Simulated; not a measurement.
# Charge state 0 of Se_O in ZnO (P6_3mc)

One charge state (0) of a substitutional impurity in ZnO (P6_3mc), run in a cell of 72 host atoms with 1 O taken out and 1 Se put in.

Main program and level: unnamed code; plane-wave PAW DFT, r2SCAN; relaxation and single points of a defect supercell.

## (1) Set-up

The cell holds 72 atoms: 36 Zn, 35 O and 1 Se. Its edges and angles: a = 9.705 Å, b = 9.705 Å, c = 10.424 Å, α = 90.0°, β = 90.0°, γ = 120.0°. It derives from ZnO (space group P6_3mc). Nearest the centre at fractional (0.556, 0.444, 0.440): Se35 at 0.00 Å, Zn30 at 1.97 Å, Zn62 at 1.97 Å, Zn38 at 1.97 Å, Zn33 at 1.98 Å, O32 at 3.21 Å, O28 at 3.21 Å, O64 at 3.21 Å.

The host's dielectric constants go in as inputs: (5.30, 5.30, 5.34) for the electrons alone, (10.07, 10.07, 10.93) with the ions, from a response run on this crystal (DFPT, PBEsol) at that run's own cell.

The cell's shortest repeat is 9.7 Å.

## (2) Relaxing the atoms, r2SCAN

Random displacements of about 0.05 Å break the site symmetry at the start, so that the relaxation can reach a distorted minimum if there is one. Forces are taken at one point at (¼, ¼, ¼).

q0.relax/input.yaml reads:

```yaml
crystal:
  lattice:
    - [9.70468648, 0.0, 0.0]
    - [-4.85234324, 8.40450503, 0.0]
    - [0.0, 0.0, 10.424417]
  atoms:
    - { symbol: Zn, position: [0.22222222, 0.11111111, 0.25020876] }
    - { symbol: Zn, position: [0.11111111, 0.22222222, 0.00020876] }
    - { symbol: O, position: [0.22222222, 0.11111111, 0.43994624] }
    - { symbol: O, position: [0.11111111, 0.22222222, 0.18994624] }
    - { symbol: Zn, position: [0.22222222, 0.11111111, 0.75020876] }
    - { symbol: Zn, position: [0.11111111, 0.22222222, 0.50020876] }
    - { symbol: O, position: [0.22222222, 0.11111111, 0.93994624] }
    - { symbol: O, position: [0.11111111, 0.22222222, 0.68994624] }
    - { symbol: Zn, position: [0.22222222, 0.44444444, 0.25020876] }
    - { symbol: Zn, position: [0.11111111, 0.55555556, 0.00020876] }
    - { symbol: O, position: [0.22222222, 0.44444444, 0.43994624] }
    - { symbol: O, position: [0.11111111, 0.55555556, 0.18994624] }
    - { symbol: Zn, position: [0.22222222, 0.44444444, 0.75020876] }
    - { symbol: Zn, position: [0.11111111, 0.55555556, 0.50020876] }
    - { symbol: O, position: [0.22222222, 0.44444444, 0.93994624] }
    - { symbol: O, position: [0.11111111, 0.55555556, 0.68994624] }
    - { symbol: Zn, position: [0.22222222, 0.77777778, 0.25020876] }
    - { symbol: Zn, position: [0.11111111, 0.88888889, 0.00020876] }
    - { symbol: O, position: [0.22222222, 0.77777778, 0.43994624] }
    - { symbol: O, position: [0.11111111, 0.88888889, 0.18994624] }
    - { symbol: Zn, position: [0.22222222, 0.77777778, 0.75020876] }
    - { symbol: Zn, position: [0.11111111, 0.88888889, 0.50020876] }
    - { symbol: O, position: [0.22222222, 0.77777778, 0.93994624] }
    - { symbol: O, position: [0.11111111, 0.88888889, 0.68994624] }
    - { symbol: Zn, position: [0.55555556, 0.11111111, 0.25020876] }
    - { symbol: Zn, position: [0.44444444, 0.22222222, 0.00020876] }
    - { symbol: O, position: [0.55555556, 0.11111111, 0.43994624] }
    - { symbol: O, position: [0.44444444, 0.22222222, 0.18994624] }
    - { symbol: Zn, position: [0.55555556, 0.11111111, 0.75020876] }
    - { symbol: Zn, position: [0.44444444, 0.22222222, 0.50020876] }
    - { symbol: O, position: [0.55555556, 0.11111111, 0.93994624] }
    - { symbol: O, position: [0.44444444, 0.22222222, 0.68994624] }
    - { symbol: Zn, position: [0.55555556, 0.44444444, 0.25020876] }
    - { symbol: Zn, position: [0.44444444, 0.55555556, 0.00020876] }
    - { symbol: Se, position: [0.55555556, 0.44444444, 0.43994624] }
    - { symbol: O, position: [0.44444444, 0.55555556, 0.18994624] }
    - { symbol: Zn, position: [0.55555556, 0.44444444, 0.75020876] }
    - { symbol: Zn, position: [0.44444444, 0.55555556, 0.50020876] }
    - { symbol: O, position: [0.55555556, 0.44444444, 0.93994624] }
    - { symbol: O, position: [0.44444444, 0.55555556, 0.68994624] }
    - { symbol: Zn, position: [0.55555556, 0.77777778, 0.25020876] }
    - { symbol: Zn, position: [0.44444444, 0.88888889, 0.00020876] }
    - { symbol: O, position: [0.55555556, 0.77777778, 0.43994624] }
    - { symbol: O, position: [0.44444444, 0.88888889, 0.18994624] }
    - { symbol: Zn, position: [0.55555556, 0.77777778, 0.75020876] }
    - { symbol: Zn, position: [0.44444444, 0.88888889, 0.50020876] }
    - { symbol: O, position: [0.55555556, 0.77777778, 0.93994624] }
    - { symbol: O, position: [0.44444444, 0.88888889, 0.68994624] }
    - { symbol: Zn, position: [0.88888889, 0.11111111, 0.25020876] }
    - { symbol: Zn, position: [0.77777778, 0.22222222, 0.00020876] }
    - { symbol: O, position: [0.88888889, 0.11111111, 0.43994624] }
    - { symbol: O, position: [0.77777778, 0.22222222, 0.18994624] }
    - { symbol: Zn, position: [0.88888889, 0.11111111, 0.75020876] }
    - { symbol: Zn, position: [0.77777778, 0.22222222, 0.50020876] }
    - { symbol: O, position: [0.88888889, 0.11111111, 0.93994624] }
    - { symbol: O, position: [0.77777778, 0.22222222, 0.68994624] }
    - { symbol: Zn, position: [0.88888889, 0.44444444, 0.25020876] }
    - { symbol: Zn, position: [0.77777778, 0.55555556, 0.00020876] }
    - { symbol: O, position: [0.88888889, 0.44444444, 0.43994624] }
    - { symbol: O, position: [0.77777778, 0.55555556, 0.18994624] }
    - { symbol: Zn, position: [0.88888889, 0.44444444, 0.75020876] }
    - { symbol: Zn, position: [0.77777778, 0.55555556, 0.50020876] }
    - { symbol: O, position: [0.88888889, 0.44444444, 0.93994624] }
    - { symbol: O, position: [0.77777778, 0.55555556, 0.68994624] }
    - { symbol: Zn, position: [0.88888889, 0.77777778, 0.25020876] }
    - { symbol: Zn, position: [0.77777778, 0.88888889, 0.00020876] }
    - { symbol: O, position: [0.88888889, 0.77777778, 0.43994624] }
    - { symbol: O, position: [0.77777778, 0.88888889, 0.18994624] }
    - { symbol: Zn, position: [0.88888889, 0.77777778, 0.75020876] }
    - { symbol: Zn, position: [0.77777778, 0.88888889, 0.50020876] }
    - { symbol: O, position: [0.88888889, 0.77777778, 0.93994624] }
    - { symbol: O, position: [0.77777778, 0.88888889, 0.68994624] }
  host:
    repeats: [3, 3, 2]
    atoms:
      - { symbol: Zn, position: [0.66666667, 0.33333333, 0.50041752] }
      - { symbol: Zn, position: [0.33333333, 0.66666667, 0.00041752] }
      - { symbol: O, position: [0.66666667, 0.33333333, 0.87989248] }
      - { symbol: O, position: [0.33333333, 0.66666667, 0.37989248] }
basis:
  ecutwfc: 500
  xc_grid: 2
hamiltonian:
  xc: r2scan
  pseudopotentials: { kind: paw, paw: { folder: soft_1 } }
kpoints:
  mp_grid: { grid: [1, 1, 1], shift: [0.25, 0.25, 0.25] }
scf:
  occupations: { method: fixed }
  max_iter: 60
output:
  forces: true
  charged_corrections:
    epsilon: [5.3, 5.3, 5.34]
    static_epsilon: [10.07, 10.07, 10.93]
    defect_position: [0.555556, 0.444444, 0.439946]
relax:
  f_tol: 0.02
  max_steps: 80
  random_displacement: { amplitude: 0.05, seed: 355 }
checkpoint:
  write: "../q0.relax.run"
  compress: false
  write_wavefunctions: true
  write_every: 100000
```

Launch:

```bash
> dft run input.yaml --threads 4 --pin off --max-ram 15073MiB --backend cpu --events-out ev --progress --plain --runs-dir out
```

Numbers of over 12 decimals in the logs are rounded to 6 here.

Log:

```text
[... repeated set-up lines and file paths are left out, and long positions are rounded to six places ...]
Engine: dft, aarch64-unknown-linux-gnu
Pseudopotentials: kind: paw
Pseudopotential: Zn, paw, valence charge 12, recommended cutoff 500 eV (meta_gga), soft_1/Zn.paw
Pseudopotential: O, paw, valence charge 6, recommended cutoff 500 eV (meta_gga), soft_1/O.paw
Pseudopotential: Se, paw, valence charge 16, recommended cutoff 500 eV (meta_gga), soft_1/Se.paw
Functional definition: r2SCAN
  parameter k0 = 0.174
  parameter k1 = 0.065
  parameter a1 = 4.9479
  exchange = r2scan_x(k0 = k0, k1 = k1, a1 = a1)
  correlation = r2scan_c
Crystal: 72 atoms, lattice volume = 850.248 Å³
Basis set: ecut = 500 eV, 21561 PW (Γ), exchange–correlation on 144×144×160 points (8 copies of the dense FFT grid, shifted against one another)
Bands: 401, of which v1, the nominal top of the filled ones, is band 329 counted from 1 (328 counted from 0)
Symmetry: 1 space group operations
k-points: 1
Non-local potential: Zn, projectors of the file, l = 0: 2, l = 1: 2, l = 2: 3, l = 3: 1
Non-local potential: O, projectors of the file, l = 0: 2, l = 1: 2, l = 2: 1
Non-local potential: Se, projectors of the file, l = 0: 2, l = 1: 2, l = 2: 3, l = 3: 1
PAW form: soft (Blöchl's): semilocal exchange-correlation on the pseudo side does not see the compensation charge
PAW frozen core: Zn, regenerated for the run's functional (the file was generated under x = pbe(κ = 0.804, μ = 0.219515), c = pbe(β = 0.066725))
PAW frozen core: O, regenerated for the run's functional (the file was generated under x = pbe(κ = 0.804, μ = 0.219515), c = pbe(β = 0.066725))
PAW frozen core: Se, regenerated for the run's functional (the file was generated under x = pbe(κ = 0.804, μ = 0.219515), c = pbe(β = 0.066725))
PAW one-centre angular grid: Zn, 590 points (default); XC on 160 Gauss nodes
PAW one-centre angular grid: O, 302 points (default); XC on 160 Gauss nodes
PAW one-centre angular grid: Se, 590 points (default); XC on 160 Gauss nodes
Initial density: superposition of atomic densities (chi_scale 0.1, normalization cell, long waves kept (reshape's long-wave potential 0.26 eV rms))
Initial wavefunctions: pseudopotential atomic-orbital guess
Functional: x = r2scan, c = r2scan; τ floored in thin density (d = 2e-4 eV/Å³)
SCF iter   1: F=—  HF=-145139.703261 eV  |F-HF|=—  |Δ(HF+E_count)|=         —  Δρ=1.23e-1  dr2=6.87e1  dr2_τ=1.56e0  ethr=3.10e-3  ⟨swp⟩=5.0  Hψ=1464  notcnv=0  defer=69
preconditioner: auto → Resta (q_TF=auto, 2.614 Å⁻¹)  ε∞=5.8  [insulator: Δε(μ)=3.237 eV  Ē_g=14.852 eV  n_scr=242 (ndim 8)  ℏωp=32.4 eV  f_vac=0.000  ε∞_Penn≈5.8]
SCF iter   2: F=—  HF=-145122.956815 eV  |F-HF|=—  |Δ(HF+E_count)|=    1.67e1  Δρ=3.04e-2  dr2=7.35e0  dr2_τ=3.07e-1  ethr=3.10e-3  ⟨swp⟩=3.0  Hψ=736  notcnv=0  defer=69
SCF iter   3: F=—  HF=-145122.055366 eV  |F-HF|=—  |Δ(HF+E_count)|=   9.01e-1  Δρ=2.15e-2  dr2=3.41e0  dr2_τ=6.81e-2  ethr=1.12e-3  ⟨swp⟩=2.0  Hψ=730  notcnv=0  defer=69
SCF iter   4: F=—  HF=-145121.960930 eV  |F-HF|=—  |Δ(HF+E_count)|=   9.44e-2  Δρ=8.47e-3  dr2=3.17e-1  dr2_τ=1.09e-2  ethr=5.19e-4  ⟨swp⟩=3.0  Hψ=628  notcnv=0  defer=70
SCF iter   5: F=—  HF=-145122.151885 eV  |F-HF|=—  |Δ(HF+E_count)|=   1.91e-1  Δρ=4.12e-3  dr2=1.22e-1  dr2_τ=7.38e-3  ethr=4.81e-5  ⟨swp⟩=3.0  Hψ=732  notcnv=0  defer=70
SCF iter   6: F=—  HF=-145122.113934 eV  |F-HF|=—  |Δ(HF+E_count)|=   3.80e-2  Δρ=1.60e-3  dr2=1.16e-2  dr2_τ=1.07e-4  ethr=1.85e-5  ⟨swp⟩=2.0  Hψ=654  notcnv=0  defer=70
SCF iter   7: F=—  HF=-145122.118654 eV  |F-HF|=—  |Δ(HF+E_count)|=   4.72e-3  Δρ=7.58e-4  dr2=3.04e-3  dr2_τ=1.93e-4  ethr=1.77e-6  ⟨swp⟩=2.0  Hψ=661  notcnv=0  defer=70
SCF iter   8: F=—  HF=-145122.118357 eV  |F-HF|=—  |Δ(HF+E_count)|=   2.97e-4  Δρ=3.16e-4  dr2=5.12e-4  dr2_τ=8.16e-6  ethr=4.63e-7  ⟨swp⟩=2.0  Hψ=664  notcnv=0  defer=70
SCF iter   9: F=—  HF=-145122.118344 eV  |F-HF|=—  |Δ(HF+E_count)|=   1.28e-5  Δρ=5.19e-5  dr2=2.40e-5  dr2_τ=1.17e-6  ethr=7.78e-8  ⟨swp⟩=2.0  Hψ=658  notcnv=0  defer=70
SCF iter  10: F=—  HF=-145122.118352 eV  |F-HF|=—  |Δ(HF+E_count)|=   7.46e-6  Δρ=4.29e-5  dr2=1.07e-5  dr2_τ=1.01e-6  ethr=1.52e-9  ⟨swp⟩=5.0  Hψ=1485  notcnv=0
SCF iter  11: F=-145122.118347 eV  HF=-145122.118349 eV  |F-HF|=2.04e-6  |Δ(HF+E_count)|=   2.64e-6  Δρ=2.08e-5  dr2=2.10e-6  dr2_τ=1.21e-7  ethr=1.52e-9  ⟨swp⟩=4.0  Hψ=1392  notcnv=0
SCF 1 converged in 11 iterations: F = -145122.118347 eV  dr2 = 2.10e-6
  greatest PAW one-centre occupation: 1.000 electrons in one spin orbital (limit 2), on the Se atom at site 34 (counted from 0), in its partial waves of l = 2
relax step   1: F+E_penalty+E_count = -145122.11834710 eV  Δ(F+E_penalty+E_count) = +0.000e0 eV  max|allowed force component| = 8.135e0 eV/Å  Δτ_max = 0.0000 Å  (11 SCF iters, dr2 threshold 1.00e-5 eV, accepted)
[... the SCF cycles and remarks between the steps are left out from here to the last step ...]
relax step   2: F+E_penalty+E_count = -145126.05397134 eV  Δ(F+E_penalty+E_count) = -3.936e0 eV  max|allowed force component| = 2.132e0 eV/Å  Δτ_max = 0.1985 Å  (7 SCF iters, dr2 threshold 1.00e-4 eV, accepted)
relax step   3: F+E_penalty+E_count = -145127.23778595 eV  Δ(F+E_penalty+E_count) = -1.184e0 eV  max|allowed force component| = 2.610e-1 eV/Å  Δτ_max = 0.2000 Å  (7 SCF iters, dr2 threshold 1.00e-4 eV, accepted)
relax step   4: F+E_penalty+E_count = -145127.27147282 eV  Δ(F+E_penalty+E_count) = -3.369e-2 eV  max|allowed force component| = 3.958e-2 eV/Å  Δτ_max = 0.0402 Å  (7 SCF iters, dr2 threshold 4.26e-6 eV, accepted)
relax step   5: F+E_penalty+E_count = -145127.27282388 eV  Δ(F+E_penalty+E_count) = -1.351e-3 eV  max|allowed force component| = 2.710e-2 eV/Å  Δτ_max = 0.0213 Å  (8 SCF iters, accepted)
SCF iter   1: F=—  HF=-145127.270078 eV  |F-HF|=—  |Δ(HF+E_count)|=         —  Δρ=7.07e-4  dr2=1.95e-3  dr2_τ=9.14e-3  ethr=3.19e-6  ⟨swp⟩=5.0  Hψ=913  notcnv=0  defer=70
SCF iter   2: F=—  HF=-145127.272247 eV  |F-HF|=—  |Δ(HF+E_count)|=   2.17e-3  Δρ=3.72e-4  dr2=4.33e-4  dr2_τ=1.21e-5  ethr=2.96e-7  ⟨swp⟩=2.0  Hψ=765  notcnv=0  defer=70
SCF iter   3: F=—  HF=-145127.272263 eV  |F-HF|=—  |Δ(HF+E_count)|=   1.59e-5  Δρ=7.29e-5  dr2=2.24e-5  dr2_τ=2.86e-6  ethr=6.58e-8  ⟨swp⟩=2.0  Hψ=664  notcnv=0  defer=69
SCF iter   4: F=—  HF=-145127.272948 eV  |F-HF|=—  |Δ(HF+E_count)|=   6.85e-4  Δρ=2.69e-5  dr2=4.03e-6  dr2_τ=4.97e-7  ethr=3.40e-9  ⟨swp⟩=2.0  Hψ=664  notcnv=0  defer=66
SCF iter   5: F=—  HF=-145127.272948 eV  |F-HF|=—  |Δ(HF+E_count)|=   3.03e-7  Δρ=8.85e-6  dr2=5.36e-7  dr2_τ=1.98e-8  ethr=6.12e-10  ⟨swp⟩=2.0  Hψ=658  notcnv=0  defer=66
SCF iter   6: F=—  HF=-145127.272948 eV  |F-HF|=—  |Δ(HF+E_count)|=   1.58e-7  Δρ=5.09e-6  dr2=1.60e-7  dr2_τ=7.43e-9  ethr=1.52e-11  ⟨swp⟩=4.0  Hψ=1392  notcnv=0
SCF iter   7: F=-145127.272948 eV  HF=-145127.272948 eV  |F-HF|=1.37e-9  |Δ(HF+E_count)|=   4.10e-8  Δρ=1.51e-6  dr2=1.92e-8  dr2_τ=3.92e-10  ethr=1.52e-11  ⟨swp⟩=4.0  Hψ=1350  notcnv=0
SCF 6 converged in 7 iterations: F = -145127.272948 eV  dr2 = 1.92e-8
relax step   6: F+E_penalty+E_count = -145127.27294791 eV  Δ(F+E_penalty+E_count) = -1.240e-4 eV  max|allowed force component| = 6.555e-3 eV/Å  Δτ_max = 0.0089 Å  (7 SCF iters, accepted)
NSCF: frozen V_eff on 1 k-points
the band table was solved once a step of the walk had ended and its energy, with any forces and stress, was formed, with the checks that follow a solve (1540 applications of the Hamiltonian). They found nothing against the state; [...]
iter 1 solved again at ethr=2.92e-12 eV; its pass at ethr=3.10e-3 eV (dr2=1.92e-8 eV) is discarded
SCF iter   1: F=—  HF=-145127.272948 eV  |F-HF|=—  |Δ(HF+E_count)|=         —  Δρ=1.51e-6  dr2=1.92e-8  dr2_τ=3.91e-10  ethr=2.92e-12  ⟨swp⟩=3.0  Hψ=1500  notcnv=0
SCF iter   2: F=-145127.272948 eV  HF=-145127.272948 eV  |F-HF|=4.37e-10  |Δ(HF+E_count)|=   1.86e-9  Δρ=9.23e-7  dr2=8.74e-9  dr2_τ=1.17e-10  ethr=2.92e-12  ⟨swp⟩=3.0  Hψ=1023  notcnv=0
SCF 7 converged in 2 iterations: F = -145127.272948 eV  dr2 = 8.74e-9
NSCF: frozen V_eff on 1 k-points
the band table was solved once a step of the walk had ended and its energy, with any forces and stress, was formed, with the checks that follow a solve (1123 applications of the Hamiltonian). They found nothing against the state; [...]
SCF converged after 2 iterations
Free energy (F): -145127.272948 eV
Harris-Foulkes:  -145127.272948 eV  (|F-HF|=4.37e-10)
Internal energy: -145127.272948 eV  (E = F + TS)
E sigma→0 (E₀):  -145127.272948 eV
Fermi energy:    7.212049 eV
--- Per-component energies (eV) ---
  E_band       = 616.374669
  E_kinetic    = 11302.031952
  E_local      = -81788.815017  (includes V_loc(G=0)·N_el)
  E_nonlocal   = 31403.884244
  E_hartree    = 31243.574563
  E_xc         = -5063.081543
  E_vxc        = -5492.174795  (∫ρ·V_xc dr)
  E_paw        = -76981.185550  (= ΣΔE_a)
  E_vpaw       = -17617.309913  (= ΣTr[D̂ρ^β])
  E_aug_tail   = 0.011298  (compensation charges beyond the density's cutoff)
  E_vtau       = 321.598575  (kinetic-family band-sum trace: ∫τ·v_τ [+ j·A + Jᵃ·Aᵃ] dr)
  E_ewald      = -55234.235988
  E_core_change = -9.456907  (= ΣΔE_core)
  E_smearing   = -0.000000  (= −TS)
  E_closure    = 0.000000  (closes the sum)
  Σ components = -145127.272948   (vs F -145127.272948, Δ=0.00e0)
--- Forces (eV/Å), atoms counted from 1 ---
  atom   1  Zn     0.00458194     0.00292126    -0.00013278
  atom   2  Zn    -0.00335630    -0.00098447    -0.00064474
  [... 25 atoms left out ...]
  atom  28  O     -0.00147904     0.00192496     0.00230557
  [... 1 atom left out ...]
  atom  30  Zn    -0.00438074    -0.00173537    -0.00060760
  [... 1 atom left out ...]
  atom  32  O      0.00040027     0.00065179    -0.00157057
  atom  33  Zn     0.00423949     0.00048657     0.00269916
  [... 1 atom left out ...]
  atom  35  Se    -0.00221063    -0.00301850    -0.00524421
  [... 2 atoms left out ...]
  atom  38  Zn    -0.00204570    -0.00020177    -0.00019629
  [... 1 atom left out ...]
  atom  40  O     -0.00181625    -0.00013662     0.00043385
  [... 19 atoms left out ...]
  atom  60  O      0.00310323     0.00072967    -0.00388979
  [... 1 atom left out ...]
  atom  62  Zn    -0.00196651    -0.00039022     0.00083231
  [... 1 atom left out ...]
  atom  64  O      0.00210255     0.00138755     0.00131101
  [... 8 atoms left out ...]
  max |Σ_I F_I| component: 3.02e-3 eV/Å
--- Band table (eV) ---
  k-point 0: bands = ["-39.3376", "-39.3353", "-39.3299", "-39.3237", [... 393 left out ...] "17.7312", "17.8255", "17.9871", "18.0165"]
--- Relaxed structure (6 steps of the walk, 6 accepted, 0 SCFs on fresh bases) ---
  F+E_penalty+E_count = -145127.27294791 eV   max|allowed force component| = 6.555e-3 eV/Å
  atoms:
    - { symbol: Zn, position: [0.225921, 0.112771, 0.250033] }
    - { symbol: Zn, position: [0.110348, 0.222569, 0.003754] }
    [... 25 atoms left out ...]
    - { symbol: O, position: [0.441613, 0.215319, 0.177415] }
    [... 1 atom left out ...]
    - { symbol: Zn, position: [0.428270, 0.189237, 0.513899] }
    [... 1 atom left out ...]
    - { symbol: O, position: [0.441891, 0.215978, 0.700709] }
    - { symbol: Zn, position: [0.556449, 0.444894, 0.209516] }
    [... 1 atom left out ...]
    - { symbol: Se, position: [0.556214, 0.445754, 0.434333] }
    [... 2 atoms left out ...]
    - { symbol: Zn, position: [0.427707, 0.573910, 0.513820] }
    [... 1 atom left out ...]
    - { symbol: O, position: [0.441835, 0.559663, 0.700530] }
    [... 19 atoms left out ...]
    - { symbol: O, position: [0.786085, 0.559813, 0.177465] }
    [... 1 atom left out ...]
    - { symbol: Zn, position: [0.812827, 0.573651, 0.513773] }
    [... 1 atom left out ...]
    - { symbol: O, position: [0.785419, 0.559449, 0.700550] }
    [... 8 atoms left out ...]
```

Wall time 4.3 min (4 threads of Arm Neoverse V1, shared host); peak memory 2.9 GiB.

Relaxation path:

| step | energy less that of the first step (eV) | largest force component (eV/Å) |
| --- | --- | --- |
| 1 | 0.0000 | 8.1355 |
| 2 | -3.9356 | 2.1323 |
| 3 | -5.1194 | 0.2610 |
| 4 | -5.1531 | 0.0396 |
| 5 | -5.1545 | 0.0271 |
| 6 | -5.1546 | 0.0066 |

The atoms that moved most (Å, from the sites as typed, ahead of the random displacement, the mean shift of all atoms taken out):

| atom | dx | dy | dz | length |
| --- | --- | --- | --- | --- |
| Zn33 | 0.003 | -0.003 | -0.426 | 0.426 |
| Zn38 | -0.255 | 0.148 | 0.140 | 0.327 |
| Zn62 | 0.248 | 0.145 | 0.140 | 0.320 |
| Zn30 | -0.001 | -0.284 | 0.141 | 0.317 |
| O28 | 0.002 | -0.065 | -0.132 | 0.147 |
| O60 | 0.056 | 0.029 | -0.132 | 0.146 |
| O36 | -0.052 | 0.030 | -0.130 | 0.144 |
| Zn58 | 0.031 | 0.021 | -0.122 | 0.127 |

The largest force component ends at 0.0066 eV/Å, within the tolerance of 0.02 eV/Å. The energy fell by 5.15 eV, counted from the randomly displaced start.

Neighbours of Se35 at the end:

| atom | distance (Å) |
| --- | --- |
| Zn30 | 2.310 |
| Zn62 | 2.310 |
| Zn38 | 2.311 |
| Zn33 | 2.344 |
| Zn37 | 3.232 |
| O43 | 3.295 |
| O36 | 3.295 |
| O67 | 3.295 |
| O3 | 3.295 |
| O11 | 3.297 |
| O27 | 3.299 |
| O59 | 3.299 |
| O60 | 3.302 |
| O28 | 3.305 |

(Part 1 of 2 ends here.)

[Logs are printed without paths, hosts, clocks, repeated set-up lines and the standing remarks that a program may print on its own settings, such as how far it seeks lower states.]

[Hosts, paths, dates, database ids (printed as entryN), source tags and the programs' standing remarks are cut or masked in the printed files.]

[A defect's name tells the site on which it was built; relaxed atoms can leave that site.]

[For some hosts the program warned that the k-mesh of the response run may be too coarse for force constants and the static dielectric constant; such warnings are not shown here.]
